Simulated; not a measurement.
# The valence band of FeS2 as photoemission sees it, part 3 of 4

Wanted: projected DOS of FeS2, weighted into photoemission and X-ray emission spectra, at several levels of theory.

DFT, PBE, plane-wave PAW, default files, scalar-relativistic (the session's first sound run).

So far. Step 2 (Self-consistent run, DOS and bands): The starting moments died away, so the state found is non-magnetic.

In doubt: warnings of the run leave room for a lower electronic state (step 4), so energies may not be the lowest and differences between runs may mislead.

### Step 3. With a Hubbard U (continued)

Level of this step: DFT, PBE+U, plane-wave PAW, default files, scalar-relativistic.

Maxima picked by a test of local sharpness, so broad peaks and shoulders can be missing; peaks within 0.45 eV of a curve's cut are left out. Valence peaks, by row:

```
photon energy (eV)  binding energy (eV)  height (% of the maximum within 13 eV)  main shell  its share (%)
              21.2                5.828                                    44.4        S 3p          95.79
              21.2                4.778                                   40.09        S 3p          95.19
              21.2                3.828                                   46.23        S 3p           92.6
              21.2                2.778                                      59        S 3p          88.83
              21.2                1.228                                   80.78        S 3p          64.33
              21.2               0.6277                                     100        S 3p          64.83
              40.8                13.78                                   6.796        S 3s          87.45
              40.8                10.88                                   10.25        S 3s          83.27
              40.8                5.678                                   8.067       Fe 3d          61.15
              40.8               0.6777                                     100       Fe 3d          96.07
              1487                13.83                                   53.54        S 3s          94.38
              1487                10.88                                      77        S 3s          94.23
              1487                5.728                                   26.22        S 3p           58.3
              1487                4.728                                   25.79        S 3p          53.52
              1487                3.878                                   29.11        S 3p          53.27
              1487                2.778                                   38.36        S 3p          49.42
              1487               0.6777                                     100       Fe 3d          72.67
              2984                13.83                                   69.73        S 3s          95.82
              2984                10.88                                     100        S 3s          95.96
              2984                5.678                                   20.63        S 3p          44.43
              2984                4.728                                    21.2        S 3s          41.34
              2984                3.928                                   21.57        S 3p          43.24
              2984                2.778                                   25.22        S 3p          45.52
              2984               0.6777                                   48.88       Fe 3d          59.96
              5415                13.83                                   69.81        S 3s          96.07
              5415                10.88                                     100        S 3s          96.31
              5415                5.628                                   15.46        S 3s          52.43
              5415                4.728                                   16.54        S 3s          53.18
              5415                3.978                                   15.55        S 3s          52.29
              5415                2.778                                   16.28        S 3s          40.56
              5415                1.828                                   18.77        S 3p          36.52
              5415               0.6777                                   22.71       Fe 3d          44.47
```

Spectra as before, but with a recipe of its own (widths, and in some runs the light), which changes peak heights and what is resolved: Gaussian 0.35 eV, Lorentzian 0.05 eV plus 0.08 times the binding energy, linear light, analyser at 0°, Fermi edge at 20 K; some photon energies differ too.

Side by side:

```
                         quantity  this run  base run  difference
             gap on the path (eV)    1.6764     0.594        1.08
least direct gap on the path (eV)    2.1263    0.6354        1.49
           gap on the k-mesh (eV)    1.7845   0.60390        1.18
```

The two runs differ clearly in the least direct gap on the path: 2.13 eV against 0.635 eV.

At this level the gap is 1.68 eV on the path. The starting moments have collapsed: the run ends non-magnetic.

### Step 4. Antiparallel moments

The spectrum can hang on the magnetic order, so an antiparallel start is tried.

input.yaml reads:

```yaml
crystal:
  lattice:
    - [5.4178, 0.0, 0.0]
    - [0.0, 5.4178, 0.0]
    - [0.0, 0.0, 5.4178]
  atoms:
    - { symbol: Fe, position: [0.0, 0.5, 0.5], spin: 3.0 }
    - { symbol: Fe, position: [0.5, 0.5, 0.0], spin: -3.0 }
    - { symbol: Fe, position: [0.5, 0.0, 0.5], spin: 3.0 }
    - { symbol: Fe, position: [0.0, 0.0, 0.0], spin: -3.0 }
    - { symbol: S, position: [0.38482, 0.11518, 0.88482] }
    - { symbol: S, position: [0.11518, 0.88482, 0.38482] }
    - { symbol: S, position: [0.88482, 0.38482, 0.11518] }
    - { symbol: S, position: [0.61518, 0.61518, 0.61518] }
    - { symbol: S, position: [0.61518, 0.88482, 0.11518] }
    - { symbol: S, position: [0.88482, 0.11518, 0.61518] }
    - { symbol: S, position: [0.11518, 0.61518, 0.88482] }
    - { symbol: S, position: [0.38482, 0.38482, 0.38482] }
magnetization:
  spin_polarized: true
kpoints:
  mp_grid: { grid: [4, 4, 4] }
  band_path:
    path:
      - [[0.0, 0.0, 0.0], [0.0, 0.5, 0.0], [0.5, 0.5, 0.0], [0.0, 0.0, 0.0], [0.5, 0.5, 0.5], [0.0, 0.5, 0.0]]
      - [[0.5, 0.5, 0.5], [0.5, 0.5, 0.0], [0.5, 0.0, 0.0]]
    npoints: 12
scf:
  occupations: { method: fermi_dirac, width: 0.02 }
  n_extra_bands: 28
hamiltonian:
  xc: pbe
  pseudopotentials: { kind: paw }
  hubbard: [{ species: Fe, l: d, u_eff: 5.3 }]
output:
  forces: true
  stress: true
  dos:
    projected: true
    de: 0.05
    e_range: [-30, 12]
    nscf_kmesh: { grid: [8, 8, 8] }
  fatbands: true
```

The run is started by

```bash
$ dft run input.yaml --threads 4 --pin off --max-ram 8192MiB --backend cpu --events-out ev --progress --plain --runs-dir out
```

Numbers of over 12 decimals in the logs are rounded to 6 here.

Output:

```text
[...]
Crystal: 12 atoms, lattice volume = 159.026 Å³
Basis set: ecut = 420 eV, 3071 PW (Γ), exchange–correlation on 80×80×80 points (8 copies of the dense FFT grid, shifted against one another)
Bands: 84, of which v1, the nominal top of the filled ones, is band 56 counted from 1 (55 counted from 0)
Symmetry: 4 space group operations
[...]
k-points: 30 of 64
[...]
Starting moments: Σ|m| = 12 μB on 4 of 12 sites
Starting magnetic order: altermagnet, d-wave, planar spin-momentum locking; spin-degenerate planes through Γ normal to [0 0 1], [0 1 0] of the run's lattice
[...]
SCF iter   1: F=—  HF=-25126.282622 eV  |F-HF|=—  |Δ(HF+E_count)|=         —  Δρ=5.70e-2 (↑5.70e-2 ↓5.70e-2)  dr2=2.39e1  dr2_m=6.71e-1  M=-0.000 μB ∫|m|=10.366 μB  β_m=0.30  ethr=3.10e-3  ⟨swp⟩=6.0  Hψ=20641  notcnv=0  defer=145
[...]
SCF iter  40: F=-25127.805072 eV  HF=-25127.805072 eV  |F-HF|=1.93e-10  |Δ(HF+E_count)|=   2.88e-7  Δρ=2.84e-6 (↑1.31e-6 ↓2.84e-6)  dr2=1.12e-8  dr2_m=3.04e-9  M=-0.000 μB ∫|m|=9.933 μB  ethr=6.51e-11  ⟨swp⟩=5.7  Hψ=19314  notcnv=0
SCF 1 converged in 40 iterations: F = -25127.805072 eV  dr2 = 1.12e-8
[...]
Symmetry: 2 space group operations
k-points: 36 of 64
[...]
SCF iter   8: F=-25129.375609 eV  HF=-25129.375609 eV  |F-HF|=2.24e-8  |Δ(HF+E_count)|=  2.55e-11  Δρ=2.83e-6 (↑2.83e-6 ↓2.82e-6)  dr2=1.91e-8  dr2_m=3.06e-9  M=0.000 μB ∫|m|=0.001 μB  ethr=1.71e-11  ⟨swp⟩=1.1  Hψ=16527  notcnv=0
SCF 2 converged in 8 iterations: F = -25129.375609 eV  dr2 = 1.91e-8
[...]
SCF iter   7: F=-25128.531919 eV  HF=-25128.531919 eV  |F-HF|=6.88e-8  |Δ(HF+E_count)|=    0.00e0  Δρ=4.25e-6 (↑4.25e-6 ↓3.60e-6)  dr2=6.61e-8  dr2_m=1.22e-9  M=3.969 μB ∫|m|=5.520 μB  ethr=5.89e-11  ⟨swp⟩=1.0  Hψ=13711  notcnv=0
SCF 3 converged in 7 iterations: F = -25128.531919 eV  dr2 = 6.61e-8
[...]
SCF iter   3: F=—  HF=-25127.460735 eV  |F-HF|=—  |Δ(HF+E_count)|=   4.54e-1  Δρ=2.13e-3 (↑2.13e-3 ↓1.84e-3)  dr2=8.64e-3  dr2_m=1.56e-3  M=0.001 μB ∫|m|=13.618 μB  ethr=4.74e-6  ⟨swp⟩=1.0  Hψ=17740  notcnv=0
[...]
WARN: an SCF from ferromagnetic starting moments (-3.00, -3.00, -3.00, -3.00, 0.00, 0.00, 0.00, 0.00, 0.00, 0.00, 0.00, 0.00 Bohr magnetons, atom by atom) was not made, by what the run has read of turns of its moments that order reads lower: the deck asks for what bars it, or types moments that do (magnetization.spin_polarized, in the input reference, names some of the keys), or the run goes by scf.lower_state_search: light, the default, which as a rule tries one only behind a close that has lost an order of both signs, or on which an open d or half-filled 4f shell of a PAW file has lost a moment that was set nearer to Hund's than to what is left; [rest of the remark cut]
[...]
SCF converged after 40 iterations
Magnetization: -0.0001 μB (56.0000 up, 56.0000 down)
Absolute magnetization: 9.9281 μB (∫|ρ↑−ρ↓|, with the PAW one-centre terms)
[...]
Per-site moments (μB) at R_I (Å): [(2.114933, 0.933884), (-2.115013, 0.933884), (2.114933, 0.933884), (-2.115013, 0.933884), (0.011800, 0.891691), (-0.011784, 0.891691), (0.011800, 0.891691), (-0.011784, 0.891691), (0.011800, 0.891691), (-0.011784, 0.891691), (0.011800, 0.891691), (-0.011784, 0.891691)]
Free energy (F): -25127.805072 eV
[...]
Internal energy: -25127.800801 eV  (E = F + TS)
E sigma→0 (E₀):  -25127.802937 eV
Entropy (-TS):   -0.004271 eV (-0.356 meV/atom)
Fermi energy:    13.581817 eV
[...]
--- Forces (eV/Å), atoms counted from 1 ---
  atom   1  Fe     0.00000000     0.00000000     0.00000000
  atom   2  Fe     0.00000000     0.00000000     0.00000000
  atom   3  Fe     0.00000000    -0.00000000     0.00000000
  atom   4  Fe    -0.00000000    -0.00000000     0.00000000
  atom   5  S      0.32781334    -0.89317618     0.50551151
  atom   6  S     -0.32735464     0.89317568     0.50509366
  atom   7  S      0.32781334     0.89317618    -0.50551151
  atom   8  S     -0.32735464    -0.89317568    -0.50509366
  atom   9  S     -0.32781334     0.89317618    -0.50551151
  atom  10  S      0.32735464    -0.89317568    -0.50509366
  atom  11  S     -0.32781334    -0.89317618     0.50551151
  atom  12  S      0.32735464     0.89317568     0.50509366
  max |Σ_I F_I| component: 1.11e-16 eV/Å
--- Stress (GPa, compression-positive) ---
       19.728144       0.000000       0.000000
        0.000000      30.146400       0.001248
        0.000000       0.001150      21.445552
  P = ⅓ Tr σ = 23.7734 GPa (237.734 kbar)
--- Band table (eV; the first three rows and the last of 60) ---
  k-point 0 ↑: bands = [... 52 lower, 11.5645, 11.5772, 12.6887, 13.4252, 13.5115, 14.3980, 14.7075, 16.0083, ... 24 higher]
  k-point 1 ↑: bands = [... 52 lower, 11.6025, 11.7136, 12.7621, 13.2695, 13.8838, 14.4691, 14.7886, 15.6462, ... 24 higher]
  k-point 2 ↑: bands = [... 52 lower, 11.6904, 11.9567, 12.7988, 13.0867, 14.0933, 14.7538, 14.9330, 15.2393, ... 24 higher]
  k-point 29 ↓: bands = [... 52 lower, 11.0068, 11.0068, 12.5628, 12.5628, 13.7289, 13.7289, 15.1340, 15.1340, ... 24 higher]
Occupation matrices written to <dir>
```

Wall time 4.1 min (4 threads of INTEL XEON PLATINUM 8581C at 2.30GHz (Emerald Rapids), shared host); peak memory 2.9 GiB; 16 min of CPU time.

Numbers from this step:

- free energy: -25127.8051 eV
- energy at zero smearing: -25127.8029 eV
- smearing term TS: 0.004271 eV
- Fermi energy: 13.58 eV
- absolute magnetization: 9.928 μB
- symmetry operations: 4
- pressure: 23.77 GPa
- zero of energy: Fermi level
- share of occupied states in no projected shell: 0.0147 of the occupied states in the window
- DOS at the Fermi level: 3.301 states/eV/cell

Electronic bands along the path, in eV, zero at the Fermi level; # counts the bands kept:

```
    point  up #32  up #33  up #34  up #35  down #32  down #33  down #34  down #35
        Γ   -0.90   -0.16   -0.07    0.81     -0.90     -0.16     -0.07      0.81
  halfway   -1.00    0.02    0.53    0.79     -1.00      0.02      0.53      0.79
        X   -0.39   -0.39    0.51    0.51     -0.39     -0.39      0.51      0.51
  halfway   -0.41   -0.41    0.17    0.17     -0.41     -0.41      0.17      0.17
        M   -0.42   -0.42    0.10    0.10     -0.42     -0.42      0.10      0.10
  halfway   -0.68   -0.12    0.41    0.51     -0.68     -0.12      0.41      0.51
        Γ   -0.90   -0.16   -0.07    0.81     -0.90     -0.16     -0.07      0.81
  halfway   -0.55   -0.14    0.21    0.63     -0.48     -0.05      0.09      0.53
        R   -1.02   -1.02    0.14    0.14     -1.02     -1.02      0.14      0.14
  halfway   -0.64   -0.24    0.12    0.44     -0.64     -0.24      0.12      0.44
        X   -0.39   -0.39    0.51    0.51     -0.39     -0.39      0.51      0.51
jump to R   -1.02   -1.02    0.14    0.14     -1.02     -1.02      0.14      0.14
  halfway   -0.55   -0.55    0.15    0.15     -0.55     -0.55      0.15      0.15
        M   -0.42   -0.42    0.10    0.10     -0.42     -0.42      0.10      0.10
  halfway   -0.29   -0.29    0.30    0.30     -0.29     -0.29      0.30      0.30
       X1   -0.34   -0.34    0.45    0.45     -0.34     -0.34      0.45      0.45
```

Of the projections kept (Fe s, Fe d, S s, S p, not projected), the largest for each band there; the rest of the weight can lie on other orbitals:

```
point     up #32     up #33     up #34     up #35   down #32   down #33   down #34   down #35
    Γ  Fe d 0.54   S p 0.87  Fe d 0.50  Fe d 0.56  Fe d 0.54   S p 0.87  Fe d 0.50  Fe d 0.56
    X   S p 0.58   S p 0.58   S p 0.49   S p 0.49   S p 0.58   S p 0.58   S p 0.49   S p 0.49
    M   S p 0.59   S p 0.59   S p 0.58   S p 0.58   S p 0.59   S p 0.59   S p 0.58   S p 0.58
    Γ  Fe d 0.54   S p 0.87  Fe d 0.50  Fe d 0.56  Fe d 0.54   S p 0.87  Fe d 0.50  Fe d 0.56
    R  Fe d 0.57  Fe d 0.57  Fe d 0.46  Fe d 0.46  Fe d 0.57  Fe d 0.57  Fe d 0.46  Fe d 0.46
    X   S p 0.58   S p 0.58   S p 0.49   S p 0.49   S p 0.58   S p 0.58   S p 0.49   S p 0.49
```

The DOS has structure finer than the step of the table below, so its rows give means over 1 eV, whole bins alone (the curve runs from -19.1 to 7.83 eV). Peaks (eV: height): total -13.0: 22.0, -3.8: 13.7, -2.4: 14.0, 5.8: 13.1; S 3p -8.1: 8.85, -7.7: 7.00, -3.0: 7.72, 2.0: 8.42; Fe 3d -3.8: 6.95, -2.4: 9.35, 2.8: 7.50, 3.4: 7.42; S 3s -15.5: 8.59, -13.0: 17.4; Fe 4p* 3.4: 1.13, 5.8: 9.09, 7.7: 8.78.

* holds the states left over by the projection beside any projected weight of its own. The DOS by E, zero at the Fermi level; means over each step; values in states/eV/cell:

```
E (eV)   total    S 3p    Fe 3d     S 3s   Fe 4p*    Fe 4s
   -18  0.0303  9.0e-4   1.3e-5   0.0176        0   0.0117
   -17    1.50   0.116  0.00521    0.990  0.00194    0.380
   -16    5.44   0.640    0.133     4.32   0.0111    0.322
   -15    1.03   0.118   0.0506    0.845  0.00130   0.0127
   -14       0       0        0        0        0        0
   -13    7.17   0.747    0.382     5.62   0.0139    0.388
   -12   0.825  0.0656   0.0293    0.693  0.00231   0.0324
   -11  3.3e-5       0        0   3.2e-5        0        0
   -10       0       0        0        0        0        0
    -9       0       0        0        0        0        0
    -8    6.34    4.82     1.05    0.210   0.0421    0.219
    -7    5.65    3.82     1.28    0.252   0.0471    0.256
    -6    7.93    4.29     3.13    0.260   0.0976    0.161
    -5    9.81    4.29     4.89    0.261    0.152    0.210
    -4    11.0    4.76     5.64    0.221    0.235    0.165
    -3    11.6    6.26     4.76    0.150    0.300   0.0821
    -2    7.69    2.61     4.71   0.0701    0.272   0.0261
    -1    1.64   0.785    0.685    0.116   0.0504  0.00884
     0    5.37    2.83     2.04    0.271    0.207   0.0257
     1    2.68    1.68    0.694    0.105    0.180   0.0205
     2    6.47    4.38     1.20    0.394    0.434   0.0567
     3    6.17    1.24     4.15    0.145    0.581   0.0440
     4    5.62    1.38     3.57    0.131    0.514   0.0245
     5   0.103  0.0191   0.0326  0.00113   0.0397   0.0107
     6    8.03   0.622    0.355    0.223     5.50     1.32
     7    7.01   0.424    0.261    0.144     5.40    0.772
```

[end of part 3 of 4]

[Logs are printed without paths, hosts, clocks, repeated set-up lines and the standing remarks that a program may print on its own settings, such as how far it seeks lower states.]

[Hosts, paths, dates, database ids (printed as entryN), source tags and the programs' standing remarks are cut or masked in the printed files.]

[Maps of the electrostatic potential energy from the program leave out the sawtooth potential of an applied field or a dipole correction, so their vacuum need not be flat; work functions include it.]

[Peak lists hold at most the 14 tallest peaks of each spectrum; further lines can be left out.]
